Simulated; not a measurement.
# Collinear magnetic orders of CrPdO2

Aim: find out whether CrPdO2 carries moments, and which collinear order costs least.

Calculated with an electronic-structure code; PBEsol; plane-wave spin-polarised DFT, collinear, default PAW files, self-consistent single point.

The experiments to compare with:

“Magnetic structure of the conductive triangular-lattice antiferromagnet PdCrO2” (2014, arxiv:1403.2804) reports for PdCrO2, delafossite, by single-crystal neutron diffraction, magnetic refinement (NaCl-flux-grown single crystal, zero field, 2 K): moment (ordered moment per Cr, 120-degree structure models (3) and (4)) 2.2 μB [model-dependent refined moment; no uncertainty given; coplanar and non-coplanar models …].

Most raw output is cut from this account.

In doubt: couplings from runs with rigid moments are approximate, which bears on exchange couplings and what follows from them.

## (1) The starting structure

The structure is trigonal, space group R-3m (No. 166). Conventional cell: a = 2.944 Å, b = 2.944 Å, c = 18.058 Å, α = 90.00°, β = 90.00°, γ = 120.00°. Nearest to Cr lie 6 O at 1.97 Å. Pd has 2 O at 2.01 Å nearest. Nearest to O lie 3 Cr at 1.97 Å and 1 Pd at 2.01 Å. Farther neighbours and most contacts between anions are not listed.

Structure file:

```cif
data_structure
_symmetry_space_group_name_H-M 'P 1'
_symmetry_Int_Tables_number 1
_cell_length_a 6.2548
_cell_length_b 6.2548
_cell_length_c 6.2548
_cell_angle_alpha 27.224
_cell_angle_beta 27.224
_cell_angle_gamma 27.224
_cell_volume 45.18
loop_
_atom_site_label
_atom_site_type_symbol
_atom_site_fract_x
_atom_site_fract_y
_atom_site_fract_z
_atom_site_occupancy
Cr1 Cr 0.50000 0.50000 0.50000 1
Pd2 Pd 0.00000 0.00000 0.00000 1
O3 O 0.88867 0.88867 0.88867 1
O4 O 0.11133 0.11133 0.11133 1
```

## (2) Order 1, typed as ferro +

The first start has every moment pointing the same way.

Input file input.yaml:

```yaml
crystal:
  lattice:
    - [1.4720562901, 0.8498920953, 6.0193976397]
    - [-1.4720562901, 0.8498920953, 6.0193976397]
    - [0.0, -1.6997841907, 6.0193976397]
  atoms:
    - { symbol: Cr, position: [0.5, 0.5, 0.5], spin: 3.0 }
    - { symbol: Pd, position: [0.0, 0.0, 0.0] }
    - { symbol: O, position: [0.88867409, 0.88867409, 0.88867409] }
    - { symbol: O, position: [0.11132591, 0.11132591, 0.11132591] }
magnetization:
  spin_polarized: true
kpoints:
  mp_grid: { grid: [10, 10, 10] }
hamiltonian:
  xc: pbesol
scf:
  occupations: { method: fermi_dirac, width: 0.1 }
  lower_state_search: "off"
checkpoint:
  write: ground.run
  compress: false
  write_wavefunctions: false
  write_every: 100000
output:
  write_density: true
  write_potential: true
  elf: true
  volumetric_format: npy
```

Started as:

```bash
$ dft run input.yaml --threads 2 --pin off --max-ram 5120MiB --backend cpu --events-out ev --progress --plain --runs-dir out
```

The job ended after 11 s (2 threads of Arm Neoverse V2, shared host; peak memory 0.47 GiB).

Site moment by atom:

| atom | site moment (μB) |
| --- | --- |
| Cr1 | 2.27 |
| Pd2 | -0.02 |
| O3 | 0.00 |
| O4 | 0.00 |

The run ends ferromagnetic, with moments up to 2.27 μB.

Spin density in the ac plane of the conventional cell at fractional y = 0.000, with atoms of Cr and Pd and O within 0.2 Å of it.

Ten even steps from '0' (0.0 e/Å³) to '9' (2.7 e/Å³), each cell a mean:
```
00000000000000
00000000000000
00000000000000
00000000000000
00000000000000
00000000000000
00000000000000
00000000000000
00000000000000
00000000000000
00000000000000
97310000000248
75210000000135
00000000000000
00000000000000
00000000000000
00000000000000
00000000000000
00000000000000
00000000000000
00000000000000
00000000000000
00000000000000
00000000000000
```
Columns run along a (2.9 Å), rows up along c (18.1 Å), edges of the conventional cell, whose origin can differ from the input's. Atoms in or near the plane, at fractional coordinates: Cr at (0.00, 0.50), Pd at (0.00, 0.00), O at (0.00, 0.89), O at (0.00, 0.11).

Valence density in the ac plane of the conventional cell at fractional y = 0.000, with atoms of Cr and Pd and O within 0.2 Å of it. It is the smooth field of the valence electrons, not physical close to the nuclei.

Ten steps, logarithmic in the rise over the least value, from '_' (0 e/Å³) to '@' (14 e/Å³), each cell a mean:
```
%%%%##**==::......::==**%%%%
++====::....______..::--==++
%%##**++--::......::--++##%%
++++==--::::------::::--==++
____....::--------::::....__
______....::------::..______
________......::......______
......::::--======--::......
__......::----==----::....__
________..............______
----::::::::----::::::::::--
@@@@%%++--::::::::::--**%%@@
@@%%##++--::::::::::--++##%%
........::::::::::::........
________..............______
......::::--======--::......
____....::----==----::....__
________............________
______..::::------::....____
........::--------::::......
****++==--::::::::::--==++**
%%##**==--....__..::--++**##
++====--....______..::--====
@@@@%%**==::......--++##%%@@
```
Columns run along a (2.9 Å), rows up along c (18.1 Å), edges of the conventional cell, whose origin can differ from the input's. Atoms in or near the plane, at fractional coordinates: Cr at (0.00, 0.50), Pd at (0.00, 0.00), O at (0.00, 0.89), O at (0.00, 0.11).

ELF in the ac plane of the conventional cell at fractional y = 0.000, with atoms of Cr and Pd and O within 0.2 Å of it. It is the smooth field of the valence electrons, not physical close to the nuclei.

Ten even steps from '_' (0.02) to '@' (0.83), each cell a mean:
```
====++==--::......::--++++==
++++++==::..______..--==++++
**##@@@@**--..__..--##@@%%##
******==::....::....--++****
______..::::------::....____
______..--++******==--..____
________....::::::....______
......::::----==----::::....
........::--------::::......
______....::::::::::..______
::::....--++**##**++::....::
@@@@##==::::::--::..::++##@@
%%##++--::::--==--::::--**%%
........--++******==--......
______......::::::....______
......::::----==----::::....
........::--------::::......
________..::::::::::..______
______..--++******++--..____
..........::::::::..........
######**--........::==**####
**##@@%%**--..__..--##%%%%##
======--::..______..::--====
====++++--::....::::==++++==
```
Columns run along a (2.9 Å), rows up along c (18.1 Å), edges of the conventional cell, whose origin can differ from the input's. Atoms in or near the plane, at fractional coordinates: Cr at (0.00, 0.50), Pd at (0.00, 0.00), O at (0.00, 0.89), O at (0.00, 0.11).

## (3) Order 2, typed as antiferro q=(1/2,1/2,1/2) +−

Wavevectors q are in fractions of the reciprocal vectors of the first cell as typed.

Now an order with opposed moments, at the same cutoff and smearing.

The cell is doubled to 8 atoms to hold this order.

input.yaml, the sections that differ from step 2:

```yaml
crystal:
  lattice:
    - [2.9441125802, 1.6997841906, 12.0387952794]
    - [0.0, 1.6997841906, 12.0387952794]
    - [1.4720562901, -0.8498920954, 12.0387952794]
  atoms:
    - { symbol: Cr, position: [0.75, 0.5, 0.5], spin: 3.0 }
    - { symbol: Cr, position: [0.25, 0.5, 0.5], spin: -3.0 }
    - { symbol: Pd, position: [0.0, 0.0, 0.0] }
    - { symbol: Pd, position: [0.5, 0.0, 0.0] }
    - { symbol: O, position: [0.555662955, 0.88867409, 0.88867409] }
    - { symbol: O, position: [0.055662955, 0.88867409, 0.88867409] }
    - { symbol: O, position: [0.944337045, 0.11132591, 0.11132591] }
    - { symbol: O, position: [0.444337045, 0.11132591, 0.11132591] }
kpoints:
  mp_grid: { grid: [5, 10, 10] }
# magnetization, hamiltonian, scf, checkpoint: as in step 2
# output: removed
```

It took 7.8 s on 2 threads; peak memory 0.61 GiB.

Site moment by atom:

| atom | site moment (μB) |
| --- | --- |
| Cr1 | 2.26 |
| Cr2 | -2.26 |
| Pd3 | 0.00 |
| Pd4 | 0.00 |
| O5 | 0.01 |
| O6 | -0.01 |
| O7 | 0.01 |
| O8 | -0.01 |

The run ends antiferromagnetic, with moments up to 2.26 μB, 2.36 meV an atom below the first run in free energy.

## (4) Start 3: antiferro q=(0,1/2,1/2) +−

A self-consistent run from these starting moments shows which magnetic state they lead to.

This order needs a doubled cell of 8 atoms.

This run holds the same structure in another cell (a 12.510 → 6.255 Å, b 12.158 → 12.510 Å, α 13.9 → 13.6°, β 13.6 → 23.8°, γ 13.6 → 27.2°).

input.yaml, the sections that differ from step 3:

```yaml
crystal:
  lattice:
    - [1.4720562901, 0.8498920953, 6.0193976397]
    - [-2.9441125802, 1.6997841906, 12.0387952794]
    - [-1.4720562901, -0.8498920954, 12.0387952794]
  atoms:
    - { symbol: Cr, position: [0.5, 0.0, 0.5], spin: 3.0 }
    - { symbol: Cr, position: [0.5, 0.5, 0.5], spin: -3.0 }
    - { symbol: Pd, position: [0.0, 0.0, 0.0] }
    - { symbol: Pd, position: [0.0, 0.5, 0.0] }
    - { symbol: O, position: [0.88867409, 0.0, 0.88867409] }
    - { symbol: O, position: [0.88867409, 0.5, 0.88867409] }
    - { symbol: O, position: [0.11132591, 0.0, 0.11132591] }
    - { symbol: O, position: [0.11132591, 0.5, 0.11132591] }
kpoints:
  mp_grid: { grid: [10, 5, 10] }
# magnetization, hamiltonian, scf, checkpoint: as in step 3
```

Run time: 22 s. Hardware: 2 threads; peak memory 1 GiB; 43 s of CPU time.

Site moment by atom:

| atom | site moment (μB) |
| --- | --- |
| Cr1 | 2.21 |
| Cr2 | -2.21 |
| Pd3 | -0.02 |
| Pd4 | 0.02 |
| O5 | 0.00 |
| O6 | 0.00 |
| O7 | 0.00 |
| O8 | 0.00 |

The run ends antiferromagnetic, with moments up to 2.21 μB, 9.90 meV an atom below the first run in free energy.

## (5) Start 4: antiferro q=(0,0,1/2) +−

This order needs a doubled cell of 8 atoms.

This run holds the same structure in another cell (b 12.510 → 6.255 Å, c 12.158 → 12.510 Å, α 13.6 → 27.2°, β 23.8 → 27.2°).

input.yaml, the sections that differ from step 4:

```yaml
crystal:
  lattice:
    - [1.4720562901, 0.8498920953, 6.0193976397]
    - [-1.4720562901, 0.8498920953, 6.0193976397]
    - [0.0, -3.3995683814, 12.0387952794]
  atoms:
    - { symbol: Cr, position: [0.5, 0.5, 0.25], spin: 3.0 }
    - { symbol: Cr, position: [0.5, 0.5, 0.75], spin: -3.0 }
    - { symbol: Pd, position: [0.0, 0.0, 0.0] }
    - { symbol: Pd, position: [0.0, 0.0, 0.5] }
    - { symbol: O, position: [0.88867409, 0.88867409, 0.444337045] }
    - { symbol: O, position: [0.88867409, 0.88867409, 0.944337045] }
    - { symbol: O, position: [0.11132591, 0.11132591, 0.055662955] }
    - { symbol: O, position: [0.11132591, 0.11132591, 0.555662955] }
kpoints:
  mp_grid: { grid: [10, 10, 5] }
# magnetization, hamiltonian, scf, checkpoint: as in step 4
```

Elapsed: 18 s, on 2 threads; peak memory 0.97 GiB; 36 s of CPU time.

The run ends antiferromagnetic, with moments up to 2.20 μB, 11.5 meV an atom below the first run in free energy.

## (6) The states side by side

Lowest of the starts tried; no proof of the ground state. Ranking, by row:

| typed order | final state | order kept | energy over the lowest (meV an atom) | energy (meV a magnetic atom) | largest moment (μB) | net moment (μB a cell) | atoms |
| --- | --- | --- | --- | --- | --- | --- | --- |
| antiferro q=(0,0,1/2) +- | antiferromagnetic | yes | 0 | 0 | 2.205 | 0 | 8 |
| antiferro q=(0,1/2,1/2) +- | antiferromagnetic | yes | 1.621 | 6.483 | 2.209 | 0 | 8 |
| antiferro q=(1/2,1/2,1/2) +- | antiferromagnetic | yes | 9.158 | 36.63 | 2.264 | 0 | 8 |
| ferro + | ferromagnetic | yes | 11.52 | 46.09 | 2.274 | 2.766 | 4 |

## (7) Against a Heisenberg model

Couplings from a run on the lowest state (rigid moments), the nearest shells, then any above a tenth of the largest J:

| pair | distance (Å) | mean J (meV) | range within the shell (meV) |
| --- | --- | --- | --- |
| Cr–Cr | 2.94 | -3.56 | 0.015 |
| Cr–Cr | 5.10 | -0.0501 | 0.13 |
| Cr–Cr | 5.89 | -0.0800 | 0.081 |
| Cr–Cr | 6.25 | 0.0555 | 0.14 |
| Cr–Cr | 6.91 | -0.561 | 0.14 |
| Cr–Cr | 7.51 | 0.0382 | 0.089 |
| Cr–Cr | 7.79 | 0.0129 | 0.059 |
| Cr–Cr | 8.59 | -0.0906 | 0 |

With E = −Σ J e·e over ordered pairs, summed pair by pair out to 11.78 Å, the orders cost (meV a magnetic atom):

| typed order | self-consistent | from the couplings |
| --- | --- | --- |
| antiferro q=(0,0,1/2) +- | 0.0 | 0.0 |
| antiferro q=(0,1/2,1/2) +- | 6.5 | 6.4 |
| antiferro q=(1/2,1/2,1/2) +- | 36.6 | 28.1 |
| ferro + | 46.1 | 35.0 |

## (8) Results

```yaml
lowest_state_found: antiferromagnetic (typed antiferro q=(0,0,1/2) +−)
largest_site_moment_in_that_state: 2.20 μB
net_moment_a_cell_in_that_state: 0 μB
next_state: antiferromagnetic, 6.48 meV a magnetic atom higher
```

In words: Of the runs that finished, the antiferromagnetic state from the start «antiferro q=(0,0,1/2) +−» lies lowest, with moments up to 2.20 μB, 6.5 meV a magnetic atom below the next, another antiferromagnetic state. The moments on Cr change by no more than 4 % between the orders, so they keep their size. A coupling run on the lowest state with moments reads a negative rotation (-2.3 meV a cell at q = (0.30, -0.30, 0.00) of its cell, a point of a coarse mesh), so another order, collinear or not, may lie lower; for orders in the ranking the self-consistent energies outweigh this reading. The couplings rank the orders as the self-consistent runs do; the largest miss is 11.1 meV, on an order at 46.1 meV. These are free energies at a smearing of 0.1 eV; extrapolated to zero width the step to the next state is 7.60 meV a magnetic atom.

To bear in mind: Only free energies at a smearing of 0.1 eV are compared; with states at the Fermi level the differences shift at zero width. Only 4 distinct end states were reached, which is no proof of the ground state: further patterns and wavevectors are not in the ranking. Computed site moments are spin alone, inside a sphere; measured ones hold the orbital part as well. The cell is a computed entry of a database, at its computed volume; whether it is the phase that this substance takes at low temperature was not checked, so the results belong to this structure alone. The program's own search for lower states was off in the run that this rests on. This state has no gap, for one spin at least. Whether the real crystal is a metal was not checked: correlation or a distortion that this level or cell lacks can open a gap in such compounds.

Computed beside measured:

```
        quantity  measured         PBEsol
moment (Cr) (μB)       2.2  2.20 (+0.2 %)
```

Measured values from arxiv:1403.2804 (2014).

**Verdict.** The moment is off by +0.2 %. No cell relaxation is part of this session.

[Logs and program files are shortened in this print: banners, set-up blocks, solver, clock and traceback lines can be left out without a mark of their own.]

[Logs are printed without paths, hosts, clocks, repeated set-up lines and the standing remarks that a program may print on its own settings, such as how far it seeks lower states.]

[Hosts, paths, dates, database ids (printed as entryN), source tags and the programs' standing remarks are cut or masked in the printed files.]

[Where a cell is said to come from a database of computed structures, the database is the Materials Project.]
